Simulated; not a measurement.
# BaSrP (model structure): convergence and level of theory in optics, part 2 of 2

How far do the settings move the optical read-outs of BaSrP (model structure)? The structure is a model built here, which may or may not match a known phase.

DFT, PBE, plane-wave PAW, default files, scalar-relativistic, independent-particle optical response without local fields.

So far. Step 4 (Functional LDA): The strongest peak goes from 6.43 to 6.34 eV, at about the same cost.

### 7. Line width, 0.03 eV (continued)

The absorbance of the free sheet has structure finer than the step of the table below, so its rows give means over 0.5 eV, whole bins alone (the curve runs from 0.3 to 20 eV). Peaks (eV: height): base run 2.50: 8.84, 3.40: 9.18, 4.00: 8.56, 5.60: 8.79, 6.45: 11.6, 14.70: 8.83, 18.75: 9.97; line width, 0.03 eV 2.55: 11.5, 4.00: 12.7, 5.60: 10.0, 6.45: 14.0, 6.60: 10.00, 14.75: 10.7, 18.75: 11.7.

The runs together. The absorbance of the free sheet by photon energy; means over each step:

```csv
photon energy (eV),base run (%),"line width, 0.03 eV (%)"
1.0,0.636,0.602
1.5,0.583,0.534
2.0,3.58,3.61
2.5,7.80,7.86
3.0,6.77,6.56
3.5,8.18,8.32
4.0,6.97,6.92
4.5,6.40,6.46
5.0,5.68,5.64
5.5,6.97,6.93
6.0,7.61,7.54
6.5,9.23,9.25
7.0,4.82,4.78
7.5,3.86,3.82
8.0,3.54,3.61
8.5,2.54,2.52
9.0,2.00,1.99
9.5,2.10,2.10
10.0,1.87,1.86
10.5,1.73,1.73
11.0,1.97,1.99
11.5,1.83,1.83
12.0,1.84,1.84
12.5,1.87,1.88
13.0,1.83,1.84
13.5,1.29,1.27
14.0,3.53,3.50
14.5,6.94,6.99
15.0,4.47,4.38
15.5,4.16,4.22
16.0,3.97,3.90
16.5,4.77,4.68
17.0,6.13,6.20
17.5,5.67,5.61
18.0,7.10,7.14
18.5,7.23,7.23
19.0,8.30,8.33
19.5,4.18,4.07
```

The strongest peak stays at 6.43 eV, at about the same cost.

### 8. Functional PBEsol

Another local or semilocal functional on the same cell shows how much of the result is the choice of functional.

This step: DFT, PBEsol, plane-wave PAW, default files, scalar-relativistic, independent-particle optical response without local fields.

input.yaml reads:

```yaml
crystal:
  lattice:
    - [4.5355854118, 0.0, 0.0]
    - [2.2677927059, 3.9279321877, 0.0]
    - [0.0, 0.0, 29.947570429]
  atoms:
    - { symbol: Ba, position: [0.6666666667, 0.6666666667, 0.2602404852] }
    - { symbol: Sr, position: [0.3333333333, 0.3333333333, 0.3695658075] }
    - { symbol: P, position: [0.0, 0.0, 0.318685577] }
  periodic: [true, true, false]
kpoints:
  mp_grid: { grid: [9, 9, 1] }
scf:
  occupations: { method: fermi_dirac, width: 0.05 }
hamiltonian:
  xc: pbesol
  pseudopotentials: { kind: paw }
output:
  optics:
    e_range: [0, 20]
    de: 0.05
    sigma: 0.1
    drude_damping: 0.1
    nscf_kmesh: { grid: [18, 18, 1] }
    bands: { spectra_wanted_up_to: 20 }
```

Started as:

```console
$ dft run input.yaml --threads 4 --pin off --max-ram 8192MiB --backend cpu --events-out ev --progress --plain --runs-dir out
```

Numbers of over 12 decimals in the logs are rounded to 6 here.

What it wrote:

```text
[...]
Crystal: 3 atoms, lattice volume = 533.530 Å³
Basis set: ecut = 420 eV, 10427 PW (Γ)
Bands: 17, of which v1, the nominal top of the filled ones, is band 13 counted from 1 (12 counted from 0)
[...]
k-points: 12 of 81 (time reversal used)
[...]
SCF 1 converged in 14 iterations: F = -10096.812686 eV  dr2 = 3.51e-12
[...]
SCF converged after 14 iterations
Free energy (F): -10096.812686 eV
[...]
Fermi energy:    -2.823034 eV
[...]
(head of the table of spectra)
# intraband_term = drude
# n_periodic_directions = 2
[...]
# eps1_interband_at_0_completed(xx yy zz) = 12.353935 12.353935 10.214079
# k_sum = mesh_cells
# eps2_relative_error = 0.0013
# drude_weight_relative_error = 0.0064
# eps1_interband_at_0_relative_error = 0.0168
# f_sum_interband_n_eff(xx yy zz) = 23.160686 23.160686 23.617215
# f_sum_interband_n_eff_momentum_only(xx yy zz) = 23.466217 23.466217 23.868614
# fermi_ev = -2.827054
# fermi_mp_grid = 18 18 1
# fermi_mp_shift = 0 0 0
# occupation_method = fermi_dirac
# smearing_width_ev = 5e-2
# drude_damping_ev = 1e-1
[...]
# drude_plasma_energy_ev(xx yy zz) = 1.062743 1.062743 0.000000
# f_sum_intraband_n_eff(xx yy zz) = 0.437019 0.437019 0.000000
# f_sum_n_eff(xx yy zz) = 23.597705 23.597705 23.617215 of n_electrons = 25.000000
```

Elapsed: 3.7 min, on 4 threads of Intel Xeon Platinum 8488C (Sapphire Rapids), shared host; peak memory 3.4 GiB; 14 min of CPU time.

Read-outs, printed or worked out from the files:

| Quantity | Value |
| --- | --- |
| strongest absorbance peak | 6.416 eV |
| peak absorbance | 11.24 % |
| spectra valid up to | 27.88 eV |
| program's estimate of the k-sum error in Im epsilon | 0.13 % |

The absorbance of the free sheet has structure finer than the step of the table below, so its rows give means over 0.5 eV, whole bins alone (the curve runs from 0.3 to 20 eV). Peaks (eV: height): base run 2.50: 8.84, 3.40: 9.18, 4.00: 8.56, 5.60: 8.79, 6.45: 11.6, 14.70: 8.83, 18.75: 9.97; functional PBEsol 2.50: 8.77, 3.40: 8.94, 3.95: 9.02, 5.60: 8.90, 6.40: 11.2, 14.65: 8.60, 18.70: 10.0.

The runs together. The absorbance of the free sheet by photon energy; means over each step:

```
photon energy (eV)  base run (%)  functional PBEsol (%)
               1.0         0.636                  0.659
               1.5         0.583                  0.667
               2.0          3.58                   4.03
               2.5          7.80                   7.63
               3.0          6.77                   6.96
               3.5          8.18                   8.18
               4.0          6.97                   7.01
               4.5          6.40                   6.54
               5.0          5.68                   5.67
               5.5          6.97                   7.14
               6.0          7.61                   7.64
               6.5          9.23                   9.03
               7.0          4.82                   4.80
               7.5          3.86                   3.78
               8.0          3.54                   3.48
               8.5          2.54                   2.48
               9.0          2.00                   2.00
               9.5          2.10                   2.12
              10.0          1.87                   1.78
              10.5          1.73                   1.78
              11.0          1.97                   1.86
              11.5          1.83                   1.77
              12.0          1.84                   1.80
              12.5          1.87                   1.85
              13.0          1.83                   1.83
              13.5          1.29                   1.30
              14.0          3.53                   4.10
              14.5          6.94                   7.30
              15.0          4.47                   3.63
              15.5          4.16                   4.36
              16.0          3.97                   3.84
              16.5          4.77                   5.13
              17.0          6.13                   5.81
              17.5          5.67                   5.80
              18.0          7.10                   6.99
              18.5          7.23                   7.67
              19.0          8.30                   7.94
              19.5          4.18                   3.91
```

The strongest peak goes from 6.43 to 6.42 eV, at about the same cost.

### 9. Results

```
strongest absorbance peak : 6.43 eV
peak absorbance           : 11.7 %
```

**Reading.** In the base run the highest peak of the absorbance, the carriers’ rise at the lowest energies apart, is 11.7 % of normally incident light, at 6.43 eV (E ∥ x, up to 20 eV). In the base run ε includes the program's bounded estimate of what the bands above those summed add. The carriers' damping of 0.1 eV is typed, not computed; it shapes the response at the lowest energies. Spin-orbit coupling is left out of the base run although heavy atoms are present. In the base run the cell is 29.9 Å high, and the in-plane polarisability is (ε − 1) times that height over 4π; a run in another cell uses its own height. The Fermi-Dirac width of 0.05 eV acts as an electron temperature of 580 K in the carriers' term.

[Logs are printed without paths, hosts, clocks, repeated set-up lines and the standing remarks that a program may print on its own settings, such as how far it seeks lower states.]

[Hosts, paths, dates, database ids (printed as entryN), source tags and the programs' standing remarks are cut or masked in the printed files.]
